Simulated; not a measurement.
# Charge state −1 of H_O in Na2WO4 (Fd-3m)

Wanted: the geometry of H_O at charge −1 in Na2WO4 (Fd-3m), and the states that it brings. We take a cell of 56 host atoms with 1 O taken out and 1 H put in.

Program: an electronic-structure code. Level of theory: plane-wave PAW DFT, PBEsol; relaxation and single points of a defect supercell at fixed charge in a uniform background. Results are calculated unless marked as measured.

## Step 1: The starting structure

The cell holds 56 atoms: 16 Na, 8 W, 31 O and 1 H. Its edges and angles: a = 9.109 Å, b = 9.109 Å, c = 9.109 Å, α = 90.0°, β = 90.0°, γ = 90.0°. It derives from Na2WO4 (space group Fd-3m). Nearest the centre at fractional (0.387, 0.387, 0.387): H53 at 0.00 Å, W24 at 1.79 Å, Na9 at 2.39 Å, Na1 at 2.39 Å, Na5 at 2.39 Å, O42 at 2.92 Å, O47 at 2.92 Å, O52 at 2.92 Å. The cell carries charge −1.

Known beforehand: the electronic dielectric constant, 2.86, and the static one, 6.10, from a response run on this crystal (DFPT, PBEsol) at that run's own cell.

The cell's shortest repeat is 9.1 Å.

## Step 2: Geometry, PBEsol

Random displacements of about 0.05 Å break the site symmetry at the start, so that the relaxation can reach a distorted minimum if there is one. Forces are taken at the zone centre alone. The cell holds 1 electron more than the neutral one, with a uniform background that keeps it neutral on the whole.

Contents of qm1.relax_smeared/input.yaml:

```yaml
crystal:
  lattice:
    - [9.10882359, 0.0, 0.0]
    - [0.0, 9.10882359, 0.0]
    - [0.0, 0.0, 9.10882359]
  atoms:
    - { symbol: Na, position: [0.125, 0.375, 0.375] }
    - { symbol: Na, position: [0.125, 0.875, 0.875] }
    - { symbol: Na, position: [0.625, 0.375, 0.875] }
    - { symbol: Na, position: [0.625, 0.875, 0.375] }
    - { symbol: Na, position: [0.375, 0.125, 0.375] }
    - { symbol: Na, position: [0.375, 0.625, 0.875] }
    - { symbol: Na, position: [0.875, 0.125, 0.875] }
    - { symbol: Na, position: [0.875, 0.625, 0.375] }
    - { symbol: Na, position: [0.375, 0.375, 0.125] }
    - { symbol: Na, position: [0.375, 0.875, 0.625] }
    - { symbol: Na, position: [0.875, 0.375, 0.625] }
    - { symbol: Na, position: [0.875, 0.875, 0.125] }
    - { symbol: Na, position: [0.125, 0.125, 0.125] }
    - { symbol: Na, position: [0.125, 0.625, 0.625] }
    - { symbol: Na, position: [0.625, 0.125, 0.625] }
    - { symbol: Na, position: [0.625, 0.625, 0.125] }
    - { symbol: W, position: [0.25, 0.25, 0.75] }
    - { symbol: W, position: [0.25, 0.75, 0.25] }
    - { symbol: W, position: [0.75, 0.25, 0.25] }
    - { symbol: W, position: [0.75, 0.75, 0.75] }
    - { symbol: W, position: [0.0, 0.0, 0.5] }
    - { symbol: W, position: [0.0, 0.5, 0.0] }
    - { symbol: W, position: [0.5, 0.0, 0.0] }
    - { symbol: W, position: [0.5, 0.5, 0.5] }
    - { symbol: O, position: [0.36327612, 0.13672388, 0.63672388] }
    - { symbol: O, position: [0.36327612, 0.63672388, 0.13672388] }
    - { symbol: O, position: [0.86327612, 0.13672388, 0.13672388] }
    - { symbol: O, position: [0.86327612, 0.63672388, 0.63672388] }
    - { symbol: O, position: [0.13672388, 0.36327612, 0.63672388] }
    - { symbol: O, position: [0.13672388, 0.86327612, 0.13672388] }
    - { symbol: O, position: [0.63672388, 0.36327612, 0.13672388] }
    - { symbol: O, position: [0.63672388, 0.86327612, 0.63672388] }
    - { symbol: O, position: [0.13672388, 0.13672388, 0.86327612] }
    - { symbol: O, position: [0.13672388, 0.63672388, 0.36327612] }
    - { symbol: O, position: [0.63672388, 0.13672388, 0.36327612] }
    - { symbol: O, position: [0.63672388, 0.63672388, 0.86327612] }
    - { symbol: O, position: [0.36327612, 0.36327612, 0.86327612] }
    - { symbol: O, position: [0.36327612, 0.86327612, 0.36327612] }
    - { symbol: O, position: [0.86327612, 0.36327612, 0.36327612] }
    - { symbol: O, position: [0.86327612, 0.86327612, 0.86327612] }
    - { symbol: O, position: [0.38672388, 0.11327612, 0.11327612] }
    - { symbol: O, position: [0.38672388, 0.61327612, 0.61327612] }
    - { symbol: O, position: [0.88672388, 0.11327612, 0.61327612] }
    - { symbol: O, position: [0.88672388, 0.61327612, 0.11327612] }
    - { symbol: O, position: [0.11327612, 0.38672388, 0.11327612] }
    - { symbol: O, position: [0.11327612, 0.88672388, 0.61327612] }
    - { symbol: O, position: [0.61327612, 0.38672388, 0.61327612] }
    - { symbol: O, position: [0.61327612, 0.88672388, 0.11327612] }
    - { symbol: O, position: [0.11327612, 0.11327612, 0.38672388] }
    - { symbol: O, position: [0.11327612, 0.61327612, 0.88672388] }
    - { symbol: O, position: [0.61327612, 0.11327612, 0.88672388] }
    - { symbol: O, position: [0.61327612, 0.61327612, 0.38672388] }
    - { symbol: H, position: [0.38672388, 0.38672388, 0.38672388] }
    - { symbol: O, position: [0.38672388, 0.88672388, 0.88672388] }
    - { symbol: O, position: [0.88672388, 0.38672388, 0.88672388] }
    - { symbol: O, position: [0.88672388, 0.88672388, 0.38672388] }
  host:
    repeats: [1, 1, 1]
    atoms:
      - { symbol: Na, position: [0.125, 0.375, 0.375] }
      - { symbol: Na, position: [0.125, 0.875, 0.875] }
      # ... 54 more atoms of the perfect host
total_charge: -1
basis:
  ecutwfc: 420
  xc_grid: 2
hamiltonian:
  xc: pbesol
  pseudopotentials: { kind: paw, paw: { folder: soft_1 }, xc_functional: pbe }
kpoints:
  mp_grid: { grid: [1, 1, 1] }
scf:
  occupations: { method: fermi_dirac, width: 0.01 }
  max_iter: 60
output:
  forces: true
  charged_corrections:
    epsilon: 2.86
    static_epsilon: 6.1
    defect_position: [0.386724, 0.386724, 0.386724]
relax:
  f_tol: 0.01
  max_steps: 80
  random_displacement: { amplitude: 0.05, seed: 7064 }
checkpoint:
  write: "../qm1.relax_smeared.run"
  compress: false
  write_wavefunctions: true
  write_every: 100000
```

Started as:

```console
dft run input.yaml --threads 4 --pin off --max-ram 7536MiB --backend cpu --events-out ev --progress --plain --runs-dir out
```

Numbers of over 12 decimals in the logs are rounded to 6 here.

Output:

```text
[... repeated set-up lines and file paths are left out, and long positions are rounded to six places ...]
Engine: dft, aarch64-unknown-linux-gnu
Pseudopotentials: kind: paw
Pseudopotential: Na, paw, valence charge 9, recommended cutoff 420 eV (normal), soft_1/Na.paw
Pseudopotential: W, paw, valence charge 14, recommended cutoff 420 eV (normal), soft_1/W.paw
Pseudopotential: O, paw, valence charge 6, recommended cutoff 420 eV (normal), soft_1/O.paw
Pseudopotential: H, paw, valence charge 1, recommended cutoff 420 eV (normal), soft_1/H.paw
Functional definition: PBEsol
  exchange = pbesol_x
  correlation = pbesol_c
Crystal: 56 atoms, lattice volume = 755.765 Å³
Basis set: ecut = 420 eV, 14771 PW (Γ), exchange–correlation on 128×128×128 points (8 copies of the dense FFT grid, shifted against one another)
Bands: 278, of which v1, the nominal top of the filled ones, is band 222 counted from 1 (221 counted from 0)
Symmetry: 1 space group operations
k-points: 1
Non-local potential: Na, projectors of the file, l = 0: 3, l = 1: 2, l = 2: 1
Non-local potential: W, projectors of the file, l = 0: 3, l = 1: 2, l = 2: 2, l = 3: 1
Non-local potential: O, projectors of the file, l = 0: 2, l = 1: 2, l = 2: 1
Non-local potential: H, projectors of the file, l = 0: 2, l = 1: 1
PAW form: soft (Blöchl's): semilocal exchange-correlation on the pseudo side does not see the compensation charge
PAW frozen core: Na, regenerated for the run's functional, and the local potential with it (the file was generated under x = pbe(κ = 0.804, μ = 0.219515), c = pbe(β = 0.066725))
PAW frozen core: W, regenerated for the run's functional, and the local potential with it (the file was generated under x = pbe(κ = 0.804, μ = 0.219515), c = pbe(β = 0.066725))
PAW frozen core: O, regenerated for the run's functional, and the local potential with it (the file was generated under x = pbe(κ = 0.804, μ = 0.219515), c = pbe(β = 0.066725))
PAW one-centre angular grid: Na, 110 points (default); XC on 64 Gauss nodes
PAW one-centre angular grid: W, 590 points (default); XC on 64 Gauss nodes
PAW one-centre angular grid: O, 110 points (default); XC on 64 Gauss nodes
PAW one-centre angular grid: H, 110 points (default); XC on 64 Gauss nodes
Initial density: superposition of atomic densities (chi_scale 0.1, normalization cell, long waves kept (reshape's long-wave potential 0.34 eV rms))
Initial wavefunctions: pseudopotential atomic-orbital guess
Functional: x = pbesol(κ = 0.804, μ = 0.123457), c = pbesol(β = 0.046)
SCF iter   1: F=—  HF=-123142.384129 eV  |F-HF|=—  |Δ(HF+E_count)|=         —  Δρ=1.01e-1  dr2=1.40e2  ethr=3.10e-3  ⟨swp⟩=6.0  Hψ=983  notcnv=0
preconditioner: auto → Resta (q_TF=auto, 2.497 Å⁻¹)  ε∞=3.8  [insulator: Δε(μ)=0.487 eV  Ē_g=12.795 eV  σ=0.010 eV  W_gap=1.00  n_scr=202 (ndim 8)  ℏωp=21.4 eV  f_vac=0.000  D(μ)=0.00/eV (n_scr^D=0)  ε∞_Penn≈3.8]
SCF iter   2: F=—  HF=-123111.730334 eV  |F-HF|=—  |Δ(HF+E_count)|=    3.07e1  Δρ=4.65e-2  dr2=3.45e1  ethr=3.10e-3  ⟨swp⟩=3.0  Hψ=553  notcnv=0  defer=46
SCF iter   3: F=—  HF=-123103.976047 eV  |F-HF|=—  |Δ(HF+E_count)|=    7.75e0  Δρ=2.33e-2  dr2=7.85e0  ethr=3.10e-3  ⟨swp⟩=3.0  Hψ=481  notcnv=0  defer=48
SCF iter   4: F=—  HF=-123102.869052 eV  |F-HF|=—  |Δ(HF+E_count)|=    1.11e0  Δρ=2.03e-2  dr2=3.43e0  ethr=1.77e-3  ⟨swp⟩=5.0  Hψ=635  notcnv=0  defer=41
SCF iter   5: F=—  HF=-123102.743741 eV  |F-HF|=—  |Δ(HF+E_count)|=   1.25e-1  Δρ=1.17e-2  dr2=1.79e0  ethr=7.72e-4  ⟨swp⟩=3.0  Hψ=473  notcnv=0  defer=41
SCF iter   6: F=—  HF=-123102.671388 eV  |F-HF|=—  |Δ(HF+E_count)|=   7.24e-2  Δρ=1.47e-2  dr2=1.69e0  ethr=4.03e-4  ⟨swp⟩=2.0  Hψ=332  notcnv=0  defer=41
SCF iter   7: F=—  HF=-123102.598766 eV  |F-HF|=—  |Δ(HF+E_count)|=   7.26e-2  Δρ=8.85e-3  dr2=2.44e0  ethr=3.81e-4  ⟨swp⟩=2.0  Hψ=250  notcnv=0  defer=41
SCF iter   8: F=—  HF=-123102.555096 eV  |F-HF|=—  |Δ(HF+E_count)|=   4.37e-2  Δρ=5.79e-3  dr2=5.91e-1  ethr=3.81e-4  ⟨swp⟩=1.0  Hψ=237  notcnv=0  defer=41
SCF iter   9: F=—  HF=-123102.533320 eV  |F-HF|=—  |Δ(HF+E_count)|=   2.18e-2  Δρ=3.73e-3  dr2=9.22e-2  ethr=1.33e-4  ⟨swp⟩=1.0  Hψ=237  notcnv=0  defer=41
SCF iter  10: F=—  HF=-123102.533879 eV  |F-HF|=—  |Δ(HF+E_count)|=   5.59e-4  Δρ=4.91e-3  dr2=1.98e-1  ethr=2.08e-5  ⟨swp⟩=3.0  Hψ=253  notcnv=0  defer=41
SCF iter  11: F=—  HF=-123102.530428 eV  |F-HF|=—  |Δ(HF+E_count)|=   3.45e-3  Δρ=2.68e-3  dr2=1.60e-1  ethr=2.08e-5  ⟨swp⟩=2.0  Hψ=321  notcnv=0  defer=41
SCF iter  12: F=—  HF=-123102.528675 eV  |F-HF|=—  |Δ(HF+E_count)|=   1.75e-3  Δρ=1.29e-3  dr2=9.32e-3  ethr=2.08e-5  ⟨swp⟩=1.0  Hψ=237  notcnv=0  defer=41
SCF iter  13: F=—  HF=-123102.528661 eV  |F-HF|=—  |Δ(HF+E_count)|=   1.44e-5  Δρ=1.20e-3  dr2=8.23e-3  ethr=2.10e-6  ⟨swp⟩=2.0  Hψ=238  notcnv=0  defer=41
SCF iter  14: F=—  HF=-123102.528466 eV  |F-HF|=—  |Δ(HF+E_count)|=   1.95e-4  Δρ=8.70e-4  dr2=4.17e-3  ethr=1.85e-6  ⟨swp⟩=1.0  Hψ=237  notcnv=0  defer=41
SCF iter  15: F=—  HF=-123102.528295 eV  |F-HF|=—  |Δ(HF+E_count)|=   1.72e-4  Δρ=3.25e-4  dr2=7.42e-4  ethr=9.38e-7  ⟨swp⟩=1.0  Hψ=237  notcnv=0  defer=41
SCF iter  16: F=—  HF=-123102.535826 eV  |F-HF|=—  |Δ(HF+E_count)|=   7.53e-3  Δρ=1.02e-4  dr2=5.46e-5  ethr=1.67e-7  ⟨swp⟩=2.0  Hψ=408  notcnv=0  defer=41
SCF iter  17: F=—  HF=-123102.535825 eV  |F-HF|=—  |Δ(HF+E_count)|=   1.02e-6  Δρ=2.68e-5  dr2=4.99e-6  ethr=1.23e-8  ⟨swp⟩=1.0  Hψ=237  notcnv=0  defer=41
SCF iter  18: F=-123102.535825 eV  HF=-123102.535825 eV  |F-HF|=4.38e-7  |Δ(HF+E_count)|=   4.89e-8  Δρ=6.59e-6  dr2=5.44e-7  ethr=5.63e-10  ⟨swp⟩=3.0  Hψ=721  notcnv=0
SCF 1 converged in 18 iterations: F = -123102.535825 eV  dr2 = 5.44e-7
  greatest PAW one-centre occupation: 1.000 electrons in one spin orbital (limit 2), on the W atom at site 19 (counted from 0), in its partial waves of l = 0
relax step   1: F+E_penalty+E_count = -123102.53582472 eV  Δ(F+E_penalty+E_count) = +0.000e0 eV  max|allowed force component| = 4.177e0 eV/Å  Δτ_max = 0.0000 Å  (18 SCF iters, dr2 threshold 2.50e-6 eV, accepted)
[... the SCF cycles and remarks between the steps are left out from here to the last step ...]
relax step   2: F+E_penalty+E_count = -123103.76206573 eV  Δ(F+E_penalty+E_count) = -1.226e0 eV  max|allowed force component| = 8.834e-1 eV/Å  Δτ_max = 0.1942 Å  (13 SCF iters, dr2 threshold 1.00e-4 eV, accepted)
relax step   3: F+E_penalty+E_count = -123104.07085079 eV  Δ(F+E_penalty+E_count) = -3.088e-1 eV  max|allowed force component| = 6.025e-1 eV/Å  Δτ_max = 0.1904 Å  (12 SCF iters, dr2 threshold 4.88e-5 eV, accepted)
relax step   4: F+E_penalty+E_count = -123104.38995247 eV  Δ(F+E_penalty+E_count) = -3.191e-1 eV  max|allowed force component| = 8.478e-1 eV/Å  Δτ_max = 0.1957 Å  (9 SCF iters, dr2 threshold 2.27e-5 eV, accepted)
relax step   5: F+E_penalty+E_count = -123104.66159274 eV  Δ(F+E_penalty+E_count) = -2.716e-1 eV  max|allowed force component| = 6.497e-1 eV/Å  Δτ_max = 0.1954 Å  (7 SCF iters, dr2 threshold 1.00e-4 eV, accepted)
relax step   6: F+E_penalty+E_count = -123104.82168110 eV  Δ(F+E_penalty+E_count) = -1.601e-1 eV  max|allowed force component| = 4.194e-1 eV/Å  Δτ_max = 0.1950 Å  (6 SCF iters, dr2 threshold 1.00e-4 eV, accepted)
relax step   7: F+E_penalty+E_count = -123104.92764250 eV  Δ(F+E_penalty+E_count) = -1.060e-1 eV  max|allowed force component| = 3.192e-1 eV/Å  Δτ_max = 0.1976 Å  (6 SCF iters, dr2 threshold 7.33e-5 eV, accepted)
relax step   8: F+E_penalty+E_count = -123105.02648422 eV  Δ(F+E_penalty+E_count) = -9.884e-2 eV  max|allowed force component| = 2.583e-1 eV/Å  Δτ_max = 0.1952 Å  (6 SCF iters, dr2 threshold 4.25e-5 eV, accepted)
relax step   9: F+E_penalty+E_count = -123105.12373494 eV  Δ(F+E_penalty+E_count) = -9.725e-2 eV  max|allowed force component| = 2.776e-1 eV/Å  Δτ_max = 0.1955 Å  (7 SCF iters, dr2 threshold 3.86e-5 eV, accepted)
relax step  10: F+E_penalty+E_count = -123105.16197426 eV  Δ(F+E_penalty+E_count) = -3.824e-2 eV  max|allowed force component| = 1.914e-1 eV/Å  Δτ_max = 0.1950 Å  (7 SCF iters, dr2 threshold 5.05e-5 eV, accepted)
relax step  11: F+E_penalty+E_count = -123105.16582379 eV  Δ(F+E_penalty+E_count) = -3.850e-3 eV  max|allowed force component| = 1.221e-1 eV/Å  Δτ_max = 0.0657 Å  (7 SCF iters, dr2 threshold 1.74e-5 eV, accepted)
relax step  12: F+E_penalty+E_count = -123105.17224422 eV  Δ(F+E_penalty+E_count) = -6.420e-3 eV  max|allowed force component| = 1.299e-1 eV/Å  Δτ_max = 0.0474 Å  (7 SCF iters, dr2 threshold 6.08e-6 eV, accepted)
relax step  13: F+E_penalty+E_count = -123105.17560473 eV  Δ(F+E_penalty+E_count) = -3.361e-3 eV  max|allowed force component| = 8.270e-2 eV/Å  Δτ_max = 0.0199 Å  (5 SCF iters, dr2 threshold 6.87e-6 eV, accepted)
relax step  14: F+E_penalty+E_count = -123105.17527595 eV  Δ(F+E_penalty+E_count) = +3.288e-4 eV  max|allowed force component| = 1.026e-1 eV/Å  Δτ_max = 0.0164 Å  (6 SCF iters, dr2 threshold 2.77e-6 eV, rejected (line search))
SCF iter   1: F=—  HF=-123105.173055 eV  |F-HF|=—  |Δ(HF+E_count)|=         —  Δρ=5.88e-4  dr2=1.56e-3  ethr=3.74e-6  ⟨swp⟩=5.0  Hψ=644  notcnv=0  defer=40
SCF iter   2: F=—  HF=-123105.172694 eV  |F-HF|=—  |Δ(HF+E_count)|=   3.61e-4  Δρ=3.25e-4  dr2=4.58e-4  ethr=3.51e-7  ⟨swp⟩=1.0  Hψ=320  notcnv=0  defer=40
SCF iter   3: F=—  HF=-123105.172630 eV  |F-HF|=—  |Δ(HF+E_count)|=   6.34e-5  Δρ=2.07e-4  dr2=3.06e-4  ethr=1.03e-7  ⟨swp⟩=2.0  Hψ=410  notcnv=0  defer=40
SCF iter   4: F=—  HF=-123105.172580 eV  |F-HF|=—  |Δ(HF+E_count)|=   5.02e-5  Δρ=2.32e-5  dr2=2.98e-6  ethr=6.90e-8  ⟨swp⟩=2.0  Hψ=349  notcnv=0  defer=40
SCF iter   5: F=—  HF=-123105.176551 eV  |F-HF|=—  |Δ(HF+E_count)|=   3.97e-3  Δρ=2.30e-5  dr2=2.66e-6  ethr=6.72e-10  ⟨swp⟩=3.0  Hψ=495  notcnv=0  defer=40
SCF iter   6: F=—  HF=-123105.176551 eV  |F-HF|=—  |Δ(HF+E_count)|=   7.83e-7  Δρ=1.06e-5  dr2=5.61e-7  ethr=6.00e-10  ⟨swp⟩=2.0  Hψ=363  notcnv=0  defer=40
SCF iter   7: F=—  HF=-123105.176552 eV  |F-HF|=—  |Δ(HF+E_count)|=   6.66e-7  Δρ=6.56e-6  dr2=3.03e-7  ethr=1.26e-10  ⟨swp⟩=2.0  Hψ=410  notcnv=0  defer=40
SCF iter   8: F=-123105.176552 eV  HF=-123105.176552 eV  |F-HF|=9.11e-9  |Δ(HF+E_count)|=   1.36e-8  Δρ=1.45e-6  dr2=1.58e-8  ethr=2.25e-11  ⟨swp⟩=2.0  Hψ=816  notcnv=0
SCF 15 converged in 8 iterations: F = -123105.176552 eV  dr2 = 1.58e-8
relax step  15: F+E_penalty+E_count = -123105.17655203 eV  Δ(F+E_penalty+E_count) = -9.473e-4 eV  max|allowed force component| = 3.914e-3 eV/Å  Δτ_max = 0.0076 Å  (8 SCF iters, accepted)
NSCF: frozen V_eff on 1 k-points
the band table was solved once a step of the walk had ended and its energy, with any forces and stress, was formed, with the checks that follow a solve (997 applications of the Hamiltonian). They found nothing against the state; [...]
SCF converged after 8 iterations
Free energy (F): -123105.176552 eV
Harris-Foulkes:  -123105.176552 eV  (|F-HF|=9.11e-9)
Internal energy: -123105.176552 eV  (E = F + TS)
E sigma→0 (E₀):  -123105.176552 eV
Fermi energy:    8.490683 eV
--- Per-component energies (eV) ---
  E_band       = -5855.351541
  E_kinetic    = 10382.386601
  E_local      = -42206.236616  (includes V_loc(G=0)·N_el)
  E_nonlocal   = 5923.600314
  E_hartree    = 14833.892626
  E_xc         = -4900.557761
  E_vxc        = -5410.371651  (∫ρ·V_xc dr)
  E_paw        = -77006.920729  (= ΣΔE_a)
  E_vpaw       = -4212.546022  (= ΣTr[D̂ρ^β])
  E_aug_tail   = 0.025114  (compensation charges beyond the density's cutoff)
  E_ewald      = -30135.109991
  E_core_change = 3.743888  (= ΣΔE_core)
  E_smearing   = -0.000000  (= −TS)
  E_closure    = -0.000000  (closes the sum)
  E_deformation_potential = -14.044685  (in the stress; not in F)
  Σ components = -123105.176552   (vs F -123105.176552, Δ=0.00e0)
--- Forces (eV/Å), atoms counted from 1 ---
  atom   1  Na     0.00391494     0.00131212     0.00093817
  atom   2  Na    -0.00050193     0.00080549     0.00025985
  [... 2 atoms left out ...]
  atom   5  Na     0.00127237     0.00384128     0.00126054
  [... 3 atoms left out ...]
  atom   9  Na    -0.00067381    -0.00055040    -0.00094735
  [... 14 atoms left out ...]
  atom  24  W     -0.00018160    -0.00044275     0.00185627
  atom  25  O     -0.00003726    -0.00160025     0.00107697
  atom  26  O      0.00071162    -0.00084144    -0.00026620
  [... 15 atoms left out ...]
  atom  42  O      0.00272171    -0.00197546    -0.00012444
  [... 4 atoms left out ...]
  atom  47  O     -0.00132016     0.00324592     0.00007381
  [... 4 atoms left out ...]
  atom  52  O     -0.00086826    -0.00066749    -0.00048820
  atom  53  H     -0.00063106     0.00150521    -0.00123584
  [... 3 atoms left out ...]
  max |Σ_I F_I| component: 6.70e-5 eV/Å
--- Charged-cell corrections in eV (Makov–Payne, q = -1.000 e, ε = 6.100) ---
  F (periodic)     = -123105.176552  (uncorrected; the corrections below are reported, never added to it)
  E_corr1          = +0.367650  (monopole, q²α_M/2εL)
  F Makov-Payne    = -123104.808902  (F + E_corr1; no measured alignment; for a localised charge, not one spread in a band: unchecked)
  no potential alignment in this run, which stands beside a crystal: run the host's input off dft write-host-input, and read the two finished runs by dft place-levels (neither reads a slab, a wire or a sheet, whose cell leaves a vacuum)
--- Band table (eV) ---
  k-point 0: bands = ["-68.8074", "-68.8074", "-68.8004", "-68.7881", [... 270 left out ...] "14.1767", "14.1997", "14.2208", "14.2250"]
--- Relaxed structure (15 steps of the walk, 14 accepted, 0 SCFs on fresh bases) ---
  F+E_penalty+E_count = -123105.17655203 eV   max|allowed force component| = 3.914e-3 eV/Å
  atoms:
    - { symbol: Na, position: [0.120388, 0.375458, 0.373364] }
    - { symbol: Na, position: [0.126930, 0.878969, 0.866460] }
    [... 2 atoms left out ...]
    - { symbol: Na, position: [0.377021, 0.118816, 0.373343] }
    [... 3 atoms left out ...]
    - { symbol: Na, position: [0.376827, 0.375256, 0.110554] }
    [... 14 atoms left out ...]
    - { symbol: W, position: [0.511638, 0.510071, 0.526117] }
    - { symbol: O, position: [0.363107, 0.122506, 0.629360] }
    - { symbol: O, position: [0.360951, 0.633600, 0.130051] }
    [... 15 atoms left out ...]
    - { symbol: O, position: [0.378037, 0.629624, 0.611131] }
    [... 4 atoms left out ...]
    - { symbol: O, position: [0.631192, 0.376465, 0.611128] }
    [... 4 atoms left out ...]
    - { symbol: O, position: [0.613278, 0.611702, 0.387164] }
    - { symbol: H, position: [0.372755, 0.371116, 0.574226] }
    [... 3 atoms left out ...]
```

Elapsed: 71 s, on 4 threads of Arm Neoverse V1, shared host; peak memory 0.99 GiB; 4.3 min of CPU time.

The steps of the relaxation:

| step | energy less that of the first step (eV) | largest force component (eV/Å) |
| --- | --- | --- |
| 1 | 0.0000 | 4.1765 |
| 2 | -1.2262 | 0.8834 |
| 3 | -1.5350 | 0.6025 |
| 4 | -1.8541 | 0.8478 |
| 5 | -2.1258 | 0.6497 |
| 6 | -2.2859 | 0.4194 |
| 7 | -2.3918 | 0.3192 |
| 8 | -2.4907 | 0.2583 |
| 9 | -2.5879 | 0.2776 |
| 10 | -2.6261 | 0.1914 |
| 11 | -2.6300 | 0.1221 |
| 12 | -2.6364 | 0.1299 |
| 13 | -2.6398 | 0.0827 |
| 14 | -2.6395 | 0.1026 |
| 15 | -2.6407 | 0.0039 |

Relaxation step 14 was tried and not accepted.

The atoms that moved most (Å, from the sites as typed, ahead of the random displacement, the mean shift of all atoms taken out):

| atom | dx | dy | dz | length |
| --- | --- | --- | --- | --- |
| H53 | -0.132 | -0.133 | 1.712 | 1.722 |
| W24 | 0.101 | 0.101 | 0.242 | 0.281 |
| W17 | 0.097 | 0.097 | -0.182 | 0.228 |
| O33 | 0.098 | 0.098 | -0.125 | 0.187 |
| O47 | 0.158 | -0.084 | -0.015 | 0.180 |
| O42 | -0.084 | 0.158 | -0.015 | 0.180 |
| O25 | -0.006 | -0.120 | -0.063 | 0.136 |
| O29 | -0.120 | -0.006 | -0.063 | 0.136 |

The largest force component ends at 0.0039 eV/Å, within the tolerance of 0.01 eV/Å. The energy fell by 2.64 eV, counted from the randomly displaced start.

Neighbours of H53 at the end:

| atom | distance (Å) |
| --- | --- |
| W24 | 1.842 |
| W17 | 2.017 |
| O25 | 2.321 |
| O29 | 2.322 |
| O47 | 2.378 |
| O42 | 2.379 |
| O37 | 2.564 |
| Na5 | 2.938 |
| Na1 | 2.938 |

(Continued in part 2 of 2.)

[Logs are printed without paths, hosts, clocks, repeated set-up lines and the standing remarks that a program may print on its own settings, such as how far it seeks lower states.]

[Hosts, paths, dates, database ids (printed as entryN), source tags and the programs' standing remarks are cut or masked in the printed files.]

[A defect's name tells the site on which it was built; relaxed atoms can leave that site.]

[For some hosts the program warned that the k-mesh of the response run may be too coarse for force constants and the static dielectric constant; such warnings are not shown here.]
